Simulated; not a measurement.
**GdTiGe: parallel and opposed starts**

Aim: find out whether GdTiGe carries moments, and which collinear order costs least.

Calculated with an electronic-structure code; PBEsol with U = 6 eV on Gd f; plane-wave spin-polarised DFT, collinear, default PAW files, self-consistent single point.

## (1) The structure

It takes space group P4/nmm (No. 129, tetragonal). Conventional cell: a = 4.069 Å, b = 4.069 Å, c = 7.725 Å, α = 90.00°, β = 90.00°, γ = 90.00°. Nearest to Gd lie 5 Ge at 3.00 to 3.21 Å. Nearest to Ti lie 4 Ge at 2.74 Å and 4 Ti at 2.88 Å. Ge has 4 Ti at 2.74 Å and 5 Gd at 3.00 to 3.21 Å nearest. Farther neighbours are not listed.

## (2) Run 1 (ferro ++)

The density is converged from the given moments; the state reached depends on that start.

All moments start parallel, the simplest order.

Input file input.yaml:

```yaml
crystal:
  lattice:
    - [4.069, 0.0, 0.0]
    - [0.0, 4.069, 0.0]
    - [0.0, 0.0, 7.725]
  atoms:
    - { symbol: Gd, position: [0.5, 0.0, 0.652], spin: 7.0 }
    - { symbol: Gd, position: [0.0, 0.5, 0.348], spin: 7.0 }
    - { symbol: Ti, position: [0.0, 0.0, 0.0] }
    - { symbol: Ti, position: [0.5, 0.5, 0.0] }
    - { symbol: Ge, position: [0.5, 0.0, 0.237] }
    - { symbol: Ge, position: [0.0, 0.5, 0.763] }
magnetization:
  spin_polarized: true
kpoints:
  mp_grid: { grid: [8, 8, 6] }
hamiltonian:
  xc: pbesol
  hubbard:
    sites: [{ species: Gd, l: f, u_eff: 6.0 }]
    projectors: ortho-atomic
scf:
  occupations: { method: fermi_dirac, width: 0.1 }
  lower_state_search: "off"
checkpoint:
  write: ground.run
  compress: false
  write_wavefunctions: false
  write_every: 100000
```

Command:

```sh
dft run input.yaml --threads 4 --pin off --max-ram 8192MiB --backend cpu --events-out ev --progress --plain --runs-dir out
```

Numbers of over 12 decimals in the logs are rounded to 6 here.

Log:

```text
Engine: dft, x86_64-unknown-linux-gnu
Pseudopotentials: kind: paw
Pseudopotential: Gd, paw, valence charge 18, recommended cutoff 420 eV (normal), Gd.paw
Pseudopotential: Ti, paw, valence charge 12, recommended cutoff 420 eV (normal), Ti.paw
Pseudopotential: Ge, paw, valence charge 14, recommended cutoff 420 eV (normal), Ge.paw
Functional definition: PBEsol
  exchange = pbesol_x
  correlation = pbesol_c
Crystal: 6 atoms, lattice volume = 127.901 Å³
Basis set: ecut = 420 eV, 2497 PW (Γ)
Bands: 62, of which v1, the nominal top of the filled ones, is band 44 counted from 1 (43 counted from 0)
Symmetry: 16 space group operations
Space group: P4/nmm (ITA 129), of the structure as read, at distance tolerance 5.0e-5 Å
Magnetic group: BNS 129.411 (UNI 1071), of the structure as read, at distance tolerance 5.0e-5 Å
k-points: 60 of 384
Non-local potential: Gd, projectors of the file, l = 0: 3, l = 1: 2, l = 2: 2, l = 3: 3
Non-local potential: Ti, projectors of the file, l = 0: 3, l = 1: 2, l = 2: 3, l = 3: 1
Non-local potential: Ge, projectors of the file, l = 0: 2, l = 1: 2, l = 2: 3, l = 3: 1
PAW form: soft (Blöchl's): semilocal exchange-correlation on the pseudo side does not see the compensation charge
PAW frozen core: Gd, regenerated for the run's functional, and the local potential with it (the file was generated under x = pbe(κ = 0.804, μ = 0.219515), c = pbe(β = 0.066725))
PAW frozen core: Ti, regenerated for the run's functional, and the local potential with it (the file was generated under x = pbe(κ = 0.804, μ = 0.219515), c = pbe(β = 0.066725))
PAW frozen core: Ge, regenerated for the run's functional, and the local potential with it (the file was generated under x = pbe(κ = 0.804, μ = 0.219515), c = pbe(β = 0.066725))
PAW one-centre angular grid: Gd, 590 points (default); XC on 64 Gauss nodes
PAW one-centre angular grid: Ti, 590 points (default); XC on 64 Gauss nodes
PAW one-centre angular grid: Ge, 590 points (default); XC on 64 Gauss nodes
Initial density: superposition of atomic densities (chi_scale 0.1, normalization cell, long waves kept (reshape's long-wave potential 0.14 eV rms))
Starting moments: Σ|m| = 14 μB on 2 of 6 sites
Initial wavefunctions: pseudopotential atomic-orbital guess
Functional: x = pbesol(κ = 0.804, μ = 0.123457), c = pbesol(β = 0.046)
SCF iter   1: F=—  HF=-31910.332014 eV  |F-HF|=—  |Δ(HF+E_count)|=         —  Δρ=2.11e-1 (↑1.81e-1 ↓2.11e-1)  dr2=8.21e0  dr2_m=4.40e1  M=15.708 μB ∫|m|=16.084 μB  β_m=1.00  ethr=3.10e-3  ⟨swp⟩=6.0  Hψ=28896  notcnv=0
preconditioner: auto → Kerker (q_TF=auto, 2.563 Å⁻¹)  [metal: Δε(μ)=0.006 eV  Ē_g=14.341 eV  σ=0.100 eV  W_gap=0.01  n_scr=38 (ndim 8)  ℏωp=27.1 eV  f_vac=0.000  D(μ)=5.84/eV (n_scr^D=46)]
spin=Collinear: Kerker preconditioning applied to the charge; magnetization (m = ρ↑ − ρ↓) channel mixes plain (no charge-response kernel on spin).
SCF iter   2: F=—  HF=-31901.687052 eV  |F-HF|=—  |Δ(HF+E_count)|=    8.64e0  Δρ=2.78e-2 (↑1.51e-2 ↓2.78e-2)  dr2=1.48e0  dr2_m=2.14e-1  M=15.358 μB ∫|m|=15.776 μB  β_m=0.30  ethr=3.10e-3  ⟨swp⟩=2.9  Hψ=16322  notcnv=0  defer=56
SCF iter   3: F=—  HF=-31908.808994 eV  |F-HF|=—  |Δ(HF+E_count)|=    7.12e0  Δρ=1.54e-2 (↑1.00e-2 ↓1.54e-2)  dr2=4.45e-1  dr2_m=9.98e-2  M=15.273 μB ∫|m|=15.674 μB  β_m=0.30  ethr=1.69e-3  ⟨swp⟩=2.4  Hψ=13636  notcnv=0  defer=56
SCF iter   4: F=—  HF=-31912.036549 eV  |F-HF|=—  |Δ(HF+E_count)|=    3.23e0  Δρ=8.09e-3 (↑6.86e-3 ↓8.09e-3)  dr2=4.01e-2  dr2_m=5.74e-2  M=15.227 μB ∫|m|=15.628 μB  β_m=0.30  ethr=5.05e-4  ⟨swp⟩=2.8  Hψ=15649  notcnv=0  defer=56
SCF iter   5: F=—  HF=-31913.484184 eV  |F-HF|=—  |Δ(HF+E_count)|=    1.45e0  Δρ=5.76e-3 (↑5.76e-3 ↓4.63e-3)  dr2=2.25e-2  dr2_m=2.97e-2  M=15.194 μB ∫|m|=15.597 μB  β_m=0.30  ethr=4.56e-5  ⟨swp⟩=2.0  Hψ=14511  notcnv=0  defer=106
SCF iter   6: F=—  HF=-31914.173683 eV  |F-HF|=—  |Δ(HF+E_count)|=   6.89e-1  Δρ=3.30e-3 (↑3.30e-3 ↓2.89e-3)  dr2=3.03e-3  dr2_m=1.08e-2  M=15.187 μB ∫|m|=15.597 μB  β_m=0.30  ethr=2.56e-5  ⟨swp⟩=2.5  Hψ=14559  notcnv=0  defer=110
SCF iter   7: F=—  HF=-31914.511156 eV  |F-HF|=—  |Δ(HF+E_count)|=   3.37e-1  Δρ=2.43e-3 (↑2.43e-3 ↓1.85e-3)  dr2=6.52e-4  dr2_m=5.27e-3  M=15.169 μB ∫|m|=15.588 μB  β_m=0.30  ethr=3.45e-6  ⟨swp⟩=2.0  Hψ=12909  notcnv=0  defer=110
Mixer restart at iter 7: flushing history
spin-set hold released at iteration 7 (site moments contracting): the magnetisation degrees of freedom join the quasi-Newton model from the next iteration; the mixer history was flushed
SCF iter   8: F=—  HF=-31914.681176 eV  |F-HF|=—  |Δ(HF+E_count)|=   1.70e-1  Δρ=1.68e-3 (↑1.68e-3 ↓1.20e-3)  dr2=5.19e-4  dr2_m=2.34e-3  M=15.152 μB ∫|m|=15.582 μB  β_m=0.65  ethr=7.40e-7  ⟨swp⟩=2.1  Hψ=14282  notcnv=0  defer=117
SCF iter   9: F=—  HF=-31914.850707 eV  |F-HF|=—  |Δ(HF+E_count)|=   1.70e-1  Δρ=6.90e-4 (↑6.90e-4 ↓5.20e-4)  dr2=4.80e-4  dr2_m=3.87e-4  M=15.089 μB ∫|m|=15.575 μB  β_m=0.67  ethr=5.89e-7  ⟨swp⟩=3.2  Hψ=17004  notcnv=0  defer=129
[...]
SCF iter  13: F=—  HF=-31914.851665 eV  |F-HF|=—  |Δ(HF+E_count)|=   3.46e-4  Δρ=4.10e-4 (↑4.10e-4 ↓3.60e-4)  dr2=1.96e-5  dr2_m=1.72e-4  M=14.953 μB ∫|m|=15.679 μB  β_m=0.98  ethr=1.85e-7  ⟨swp⟩=2.0  Hψ=12546  notcnv=0  defer=169
SCF iter  14: F=—  HF=-31914.852331 eV  |F-HF|=—  |Δ(HF+E_count)|=   6.66e-4  Δρ=4.00e-4 (↑4.00e-4 ↓3.22e-4)  dr2=3.24e-5  dr2_m=1.52e-4  M=14.864 μB ∫|m|=15.752 μB  β_m=0.09  ethr=2.23e-8  ⟨swp⟩=3.0  Hψ=14576  notcnv=0  defer=143
SCF iter  15: F=—  HF=-31914.852712 eV  |F-HF|=—  |Δ(HF+E_count)|=   3.81e-4  Δρ=3.55e-4 (↑3.55e-4 ↓3.26e-4)  dr2=7.38e-6  dr2_m=1.35e-4  M=14.811 μB ∫|m|=15.797 μB  β_m=0.22  ethr=2.23e-8  ⟨swp⟩=2.6  Hψ=12991  notcnv=0  defer=143
SCF iter  16: F=—  HF=-31914.853943 eV  |F-HF|=—  |Δ(HF+E_count)|=   1.23e-3  Δρ=1.45e-4 (↑1.45e-4 ↓1.05e-4)  dr2=2.26e-5  dr2_m=1.51e-5  M=14.578 μB ∫|m|=16.003 μB  β_m=1.00  ethr=8.39e-9  ⟨swp⟩=4.0  Hψ=19298  notcnv=0  defer=146
SCF iter  17: F=—  HF=-31914.853150 eV  |F-HF|=—  |Δ(HF+E_count)|=   7.93e-4  Δρ=4.98e-4 (↑4.37e-4 ↓4.98e-4)  dr2=1.36e-4  dr2_m=2.36e-4  M=14.343 μB ∫|m|=16.222 μB  β_m=1.00  ethr=8.39e-9  ⟨swp⟩=4.0  Hψ=20061  notcnv=0  defer=150  recentre
SCF iter  18: F=—  HF=-31914.853959 eV  |F-HF|=—  |Δ(HF+E_count)|=   8.09e-4  Δρ=1.25e-4 (↑1.25e-4 ↓9.33e-5)  dr2=5.75e-6  dr2_m=1.24e-5  M=14.573 μB ∫|m|=16.008 μB  β_m=0.88  ethr=8.39e-9  ⟨swp⟩=4.0  Hψ=20349  notcnv=0  defer=148
SCF iter  19: F=—  HF=-31914.854019 eV  |F-HF|=—  |Δ(HF+E_count)|=   6.00e-5  Δρ=4.49e-5 (↑4.49e-5 ↓4.14e-5)  dr2=2.91e-7  dr2_m=2.04e-6  M=14.537 μB ∫|m|=16.041 μB  β_m=0.89  ethr=6.54e-9  ⟨swp⟩=3.0  Hψ=13837  notcnv=0  defer=146
SCF iter  20: F=—  HF=-31914.854029 eV  |F-HF|=—  |Δ(HF+E_count)|=   9.85e-6  Δρ=1.57e-5 (↑7.22e-6 ↓1.57e-5)  dr2=6.79e-7  dr2_m=1.29e-7  M=14.510 μB ∫|m|=16.066 μB  β_m=0.77  ethr=3.30e-10  ⟨swp⟩=3.5  Hψ=17970  notcnv=0  defer=146
SCF iter  21: F=—  HF=-31914.854028 eV  |F-HF|=—  |Δ(HF+E_count)|=   7.14e-7  Δρ=1.56e-5 (↑1.51e-5 ↓1.56e-5)  dr2=9.01e-8  dr2_m=2.59e-7  M=14.508 μB ∫|m|=16.068 μB  β_m=0.73  ethr=1.14e-10  ⟨swp⟩=2.0  Hψ=20533  notcnv=0
SCF iter  22: F=-31914.854030 eV  HF=-31914.854030 eV  |F-HF|=1.85e-9  |Δ(HF+E_count)|=   1.29e-6  Δρ=2.12e-6 (↑1.92e-6 ↓2.12e-6)  dr2=2.48e-9  dr2_m=4.46e-9  M=14.514 μB ∫|m|=16.062 μB  ethr=1.02e-10  ⟨swp⟩=3.7  Hψ=19060  notcnv=0
SCF 1 converged in 22 iterations: F = -31914.854030 eV  dr2 = 2.48e-9
  greatest PAW one-centre occupation: 0.999 electrons in one spin orbital (limit 2), on the Ti atom at site 3 (counted from 0), in its partial waves of l = 0
SCF converged after 22 iterations
Magnetization: 14.5144 μB (51.2572 up, 36.7428 down)
Absolute magnetization: 16.0604 μB (∫|ρ↑−ρ↓|, with the PAW one-centre terms)
Spin contamination: 0.6309 ħ² per cell (⟨S²⟩ above its minimum at these occupations)
Per-site moments (μB) at R_I (Å): [(7.221437, 1.238438), (7.221437, 1.238438), (-0.277126, 1.129008), (-0.277126, 1.129008), (-0.033911, 1.129008), (-0.033911, 1.129008)]
Free energy (F): -31914.854030 eV
Harris-Foulkes:  -31914.854030 eV  (|F-HF|=1.85e-9)
Internal energy: -31914.662631 eV  (E = F + TS)
E sigma→0 (E₀):  -31914.758331 eV
Entropy (-TS):   -0.191398 eV (-31.900 meV/atom)
Fermi energy:    12.907868 eV
--- Per-component energies (eV) ---
  E_band       = -552.908645
  E_kinetic    = 1582.823468
  E_local      = -9986.026633  (includes V_loc(G=0)·N_el)
  E_nonlocal   = 1433.411039
  E_hartree    = 4258.678173
  E_xc         = -811.644032
  E_vxc        = -883.773285  (∫ρ·V_xc dr)
  E_hubbard    = 0.153540  (on-site DFT+U / exact-exchange correction)
  E_vhub       = -41.761868  (the Hubbard potential's part of the band-sum identity)
  E_paw        = -18693.080191  (= ΣΔE_a)
  E_vpaw       = -1174.939190  (= ΣTr[D̂ρ^β])
  E_aug_tail   = 0.000780  (compensation charges beyond the density's cutoff)
  E_ewald      = -9702.415758
  E_core_change = 3.436983  (= ΣΔE_core)
  E_smearing   = -0.191398  (= −TS)
  E_closure    = 0.000000  (closes the sum)
  Σ components = -31914.854030   (vs F -31914.854030, Δ=0.00e0)
Occupation matrices written to <dir>
```

It took 34 s on 4 threads of Intel Xeon Platinum 8375C at 2.90GHz (Ice Lake), shared host; peak memory 1.2 GiB.

The column dr2 measures how far the density is from self-consistency, as an energy; F and HF (Harris–Foulkes) agree once it is small.

Site moment by atom:

```csv
atom,site moment (μB)
Gd1,7.22
Gd2,7.22
Ti3,-0.28
Ti4,-0.28
Ge5,-0.03
Ge6,-0.03
```

The run ends ferromagnetic, with moments up to 7.22 μB.

## (3) Order 2, typed as antiferro +−

Opposed moments come next; the k mesh has the same density, so that energies compare.

input.yaml, as its differences from that of step 2:

```diff
@@ -7,3 +7,3 @@
     - { symbol: Gd, position: [0.5, 0.0, 0.652], spin: 7.0 }
-    - { symbol: Gd, position: [0.0, 0.5, 0.348], spin: 7.0 }
+    - { symbol: Gd, position: [0.0, 0.5, 0.348], spin: -7.0 }
     - { symbol: Ti, position: [0.0, 0.0, 0.0] }
@@ -29 +29,6 @@
   write_every: 100000
+output:
+  write_density: true
+  write_potential: true
+  elf: true
+  volumetric_format: npy
```

Log:

```text
[...]
Crystal: 6 atoms, lattice volume = 127.901 Å³
Basis set: ecut = 420 eV, 2497 PW (Γ)
Bands: 62, of which v1, the nominal top of the filled ones, is band 44 counted from 1 (43 counted from 0)
Symmetry: 8 space group operations
[...]
k-points: 60 of 384 (time reversal used)
[...]
Starting moments: Σ|m| = 14 μB on 2 of 6 sites
Starting magnetic order: antiferromagnet; an inversion exchanges its spin sublattices: spin-degenerate at every k-point
[...]
SCF iter   1: F=—  HF=-31910.392930 eV  |F-HF|=—  |Δ(HF+E_count)|=         —  Δρ=1.97e-1 (↑1.97e-1 ↓1.97e-1)  dr2=1.34e1  dr2_m=4.40e1  M=-0.000 μB ∫|m|=15.751 μB  β_m=1.00  ethr=3.10e-3  ⟨swp⟩=6.0  Hψ=30346  notcnv=0  defer=3
[...]
SCF iter  15: F=-31914.717684 eV  HF=-31914.717684 eV  |F-HF|=1.58e-8  |Δ(HF+E_count)|=   8.47e-9  Δρ=1.48e-6 (↑1.47e-6 ↓1.48e-6)  dr2=4.28e-9  dr2_m=1.08e-9  M=-0.000 μB ∫|m|=14.741 μB  ethr=1.11e-10  ⟨swp⟩=1.6  Hψ=20532  notcnv=0
SCF 1 converged in 15 iterations: F = -31914.717684 eV  dr2 = 4.28e-9
[...]
SCF converged after 15 iterations
an eigenvalue changed by more than its tolerance at an iteration that met the thresholds in force, so the SCF went on 1 time: the last check found none over its tolerance
Magnetization: -0.0000 μB (44.0000 up, 44.0000 down)
Absolute magnetization: 14.7602 μB (∫|ρ↑−ρ↓|, with the PAW one-centre terms)
[...]
Per-site moments (μB) at R_I (Å): [(7.105859, 1.238438), (-7.105855, 1.238438), (-1.0884459281308463e-5, 1.129008), (-1.088445928217269e-5, 1.129008), (0.025085, 1.129008), (-0.025085, 1.129008)]
Free energy (F): -31914.717684 eV
[...]
Internal energy: -31914.477301 eV  (E = F + TS)
E sigma→0 (E₀):  -31914.597493 eV
Entropy (-TS):   -0.240383 eV (-40.064 meV/atom)
Fermi energy:    12.912248 eV
[...]
--- Band table (eV; the first three rows and the last of 120) ---
  k-point 0 ↑: bands = [... 40 lower, 12.0255, 12.2169, 12.7801, 12.9084, 12.9084, 13.8242, 14.4380, 14.4380, ... 14 higher]
  k-point 1 ↑: bands = [... 40 lower, 12.1331, 12.2183, 12.8477, 12.8477, 12.9387, 13.5512, 14.4943, 14.4943, ... 14 higher]
  k-point 2 ↑: bands = [... 40 lower, 12.2212, 12.4053, 12.7265, 12.7265, 13.1043, 13.1085, 14.6591, 14.6591, ... 14 higher]
  k-point 59 ↓: bands = [... 40 lower, 11.3289, 12.1671, 12.3684, 12.7882, 12.7882, 12.9806, 12.9806, 14.6255, ... 14 higher]
Occupation matrices written to <dir>
```

The job ended after 47 s (4 threads; peak memory 1.2 GiB).

Site moment by atom:

```csv
atom,site moment (μB)
Gd1,7.11
Gd2,-7.11
Ti3,0.00
Ti4,0.00
Ge5,0.03
Ge6,-0.03
```

The run ends antiferromagnetic, with moments up to 7.11 μB, 22.7 meV an atom above the first run in free energy.

Spin density in the ac plane at fractional y = 0.000, with atoms of Gd and Ti and Ge within 0.2 Å of it.

Ten even steps from '_' (0 e/Å³) to '@' (13 e/Å³), each cell a mean:
```
____________________________
____________________________
____________________________
____________________________
____________________________
____________________________
____________::--..__________
__________::##@@++..________
__________::##@@++..________
____________--==::__________
____________________________
____________________________
____________________________
____________________________
____________________________
____________________________
____________________________
____________________________
____________________________
____________________________
____________________________
____________________________
____________________________
____________________________
```
Columns run along a (4.1 Å), rows up along c (7.7 Å). Atoms in or near the plane, at fractional coordinates: Gd at (0.50, 0.65), Ti at (0.00, 0.00), Ge at (0.50, 0.24).

Valence density in the ac plane at fractional y = 0.000, with atoms of Gd and Ti and Ge within 0.2 Å of it. It is the smooth field of the valence electrons, not physical close to the nuclei.

Ten steps, logarithmic in the rise over the least value, from '0' (0 e/Å³) to '9' (36 e/Å³), each cell a mean:
```
66410000000256
54210000000134
21000000000011
00000000000000
00000011100000
00001233320000
00002466541000
00013577652100
00013577652100
00002466542000
00001234320000
00000011100000
00000000000000
00000000000000
00000011100000
00001122110000
00001356421000
00012489741100
00012489741100
00011356421000
11001122211001
43110011100123
65310000000146
76410000000256
```
Columns run along a (4.1 Å), rows up along c (7.7 Å). Atoms in or near the plane, at fractional coordinates: Gd at (0.50, 0.65), Ti at (0.00, 0.00), Ge at (0.50, 0.24).

ELF in the ac plane at fractional y = 0.000, with atoms of Gd and Ti and Ge within 0.2 Å of it. It is the smooth field of the valence electrons, not physical close to the nuclei.

Ten even steps from '0' (0.03) to '9' (0.83), each cell a mean:
```
36621477631375
66312577741156
21113555542112
01122222222111
22211123211122
32102688751013
32016999984112
21038964896201
21038963897201
21027999995102
32113689862012
43211233311123
43322111112234
33455555555543
23567766777643
23576544567643
34665311245653
34664200025664
34664200025664
12565311246642
11246543455411
65214555553135
56512466531266
04621366530362
```
Columns run along a (4.1 Å), rows up along c (7.7 Å). Atoms in or near the plane, at fractional coordinates: Gd at (0.50, 0.65), Ti at (0.00, 0.00), Ge at (0.50, 0.24).

## (4) Start 3: antiferro q=(1/2,1/2,0) +−+−

Wavevectors q are in fractions of the reciprocal vectors of the first cell as typed.

This order needs a doubled cell of 12 atoms.

input.yaml, the sections that differ from step 3:

```yaml
crystal:
  lattice:
    - [8.138, 0.0, 0.0]
    - [4.069, 4.069, 0.0]
    - [0.0, 0.0, 7.725]
  atoms:
    - { symbol: Gd, position: [0.25, 0.0, 0.652], spin: 7.0 }
    - { symbol: Gd, position: [0.75, 0.0, 0.652], spin: -7.0 }
    - { symbol: Gd, position: [0.75, 0.5, 0.348], spin: 7.0 }
    - { symbol: Gd, position: [0.25, 0.5, 0.348], spin: -7.0 }
    - { symbol: Ti, position: [0.0, 0.0, 0.0] }
    - { symbol: Ti, position: [0.5, 0.0, 0.0] }
    - { symbol: Ti, position: [0.0, 0.5, 0.0] }
    - { symbol: Ti, position: [0.5, 0.5, 0.0] }
    - { symbol: Ge, position: [0.25, 0.0, 0.237] }
    - { symbol: Ge, position: [0.75, 0.0, 0.237] }
    - { symbol: Ge, position: [0.75, 0.5, 0.763] }
    - { symbol: Ge, position: [0.25, 0.5, 0.763] }
kpoints:
  mp_grid: { grid: [4, 8, 6] }
# magnetization, hamiltonian, scf, checkpoint: as in step 3
# output: removed
```

Log:

```text
[...]
Crystal: 12 atoms, lattice volume = 255.802 Å³
Basis set: ecut = 420 eV, 5005 PW (Γ)
Bands: 123, of which v1, the nominal top of the filled ones, is band 88 counted from 1 (87 counted from 0)
Symmetry: 8 space group operations
[...]
k-points: 52 of 192
[...]
Starting moments: Σ|m| = 28 μB on 4 of 12 sites
[...]
Free energy (F): -63829.459266 eV
[...]
Internal energy: -63828.980543 eV  (E = F + TS)
E sigma→0 (E₀):  -63829.219905 eV
Entropy (-TS):   -0.478723 eV (-39.894 meV/atom)
Fermi energy:    12.909884 eV
[...]
Occupation matrices written to <dir>
[key lines of the parts left out:]
SCF converged after 16 iterations
Magnetization: 0.0000 μB (88.0000 up, 88.0000 down)
```

Elapsed: 48 s, on 4 threads; peak memory 2.9 GiB; 3 min of CPU time.

Site moment by atom:

```csv
atom,site moment (μB)
Gd1,7.12
Gd2,-7.12
Gd3,7.12
Gd4,-7.12
Ti5,0.00
Ti6,0.00
Ti7,0.00
Ti8,0.00
Ge9,-0.01
Ge10,0.01
Ge11,-0.01
Ge12,0.01
```

The run ends antiferromagnetic, with moments up to 7.12 μB, 20.7 meV an atom above the first run in free energy.

(Continued in part 2 of 2.)

[Logs and program files are shortened in this print: banners, set-up blocks, solver, clock and traceback lines can be left out without a mark of their own.]

[Logs are printed without paths, hosts, clocks, repeated set-up lines and the standing remarks that a program may print on its own settings, such as how far it seeks lower states.]

[Hosts, paths, dates, database ids (printed as entryN), source tags and the programs' standing remarks are cut or masked in the printed files.]

[Where a cell is said to come from a database of computed structures, the database is the Materials Project.]
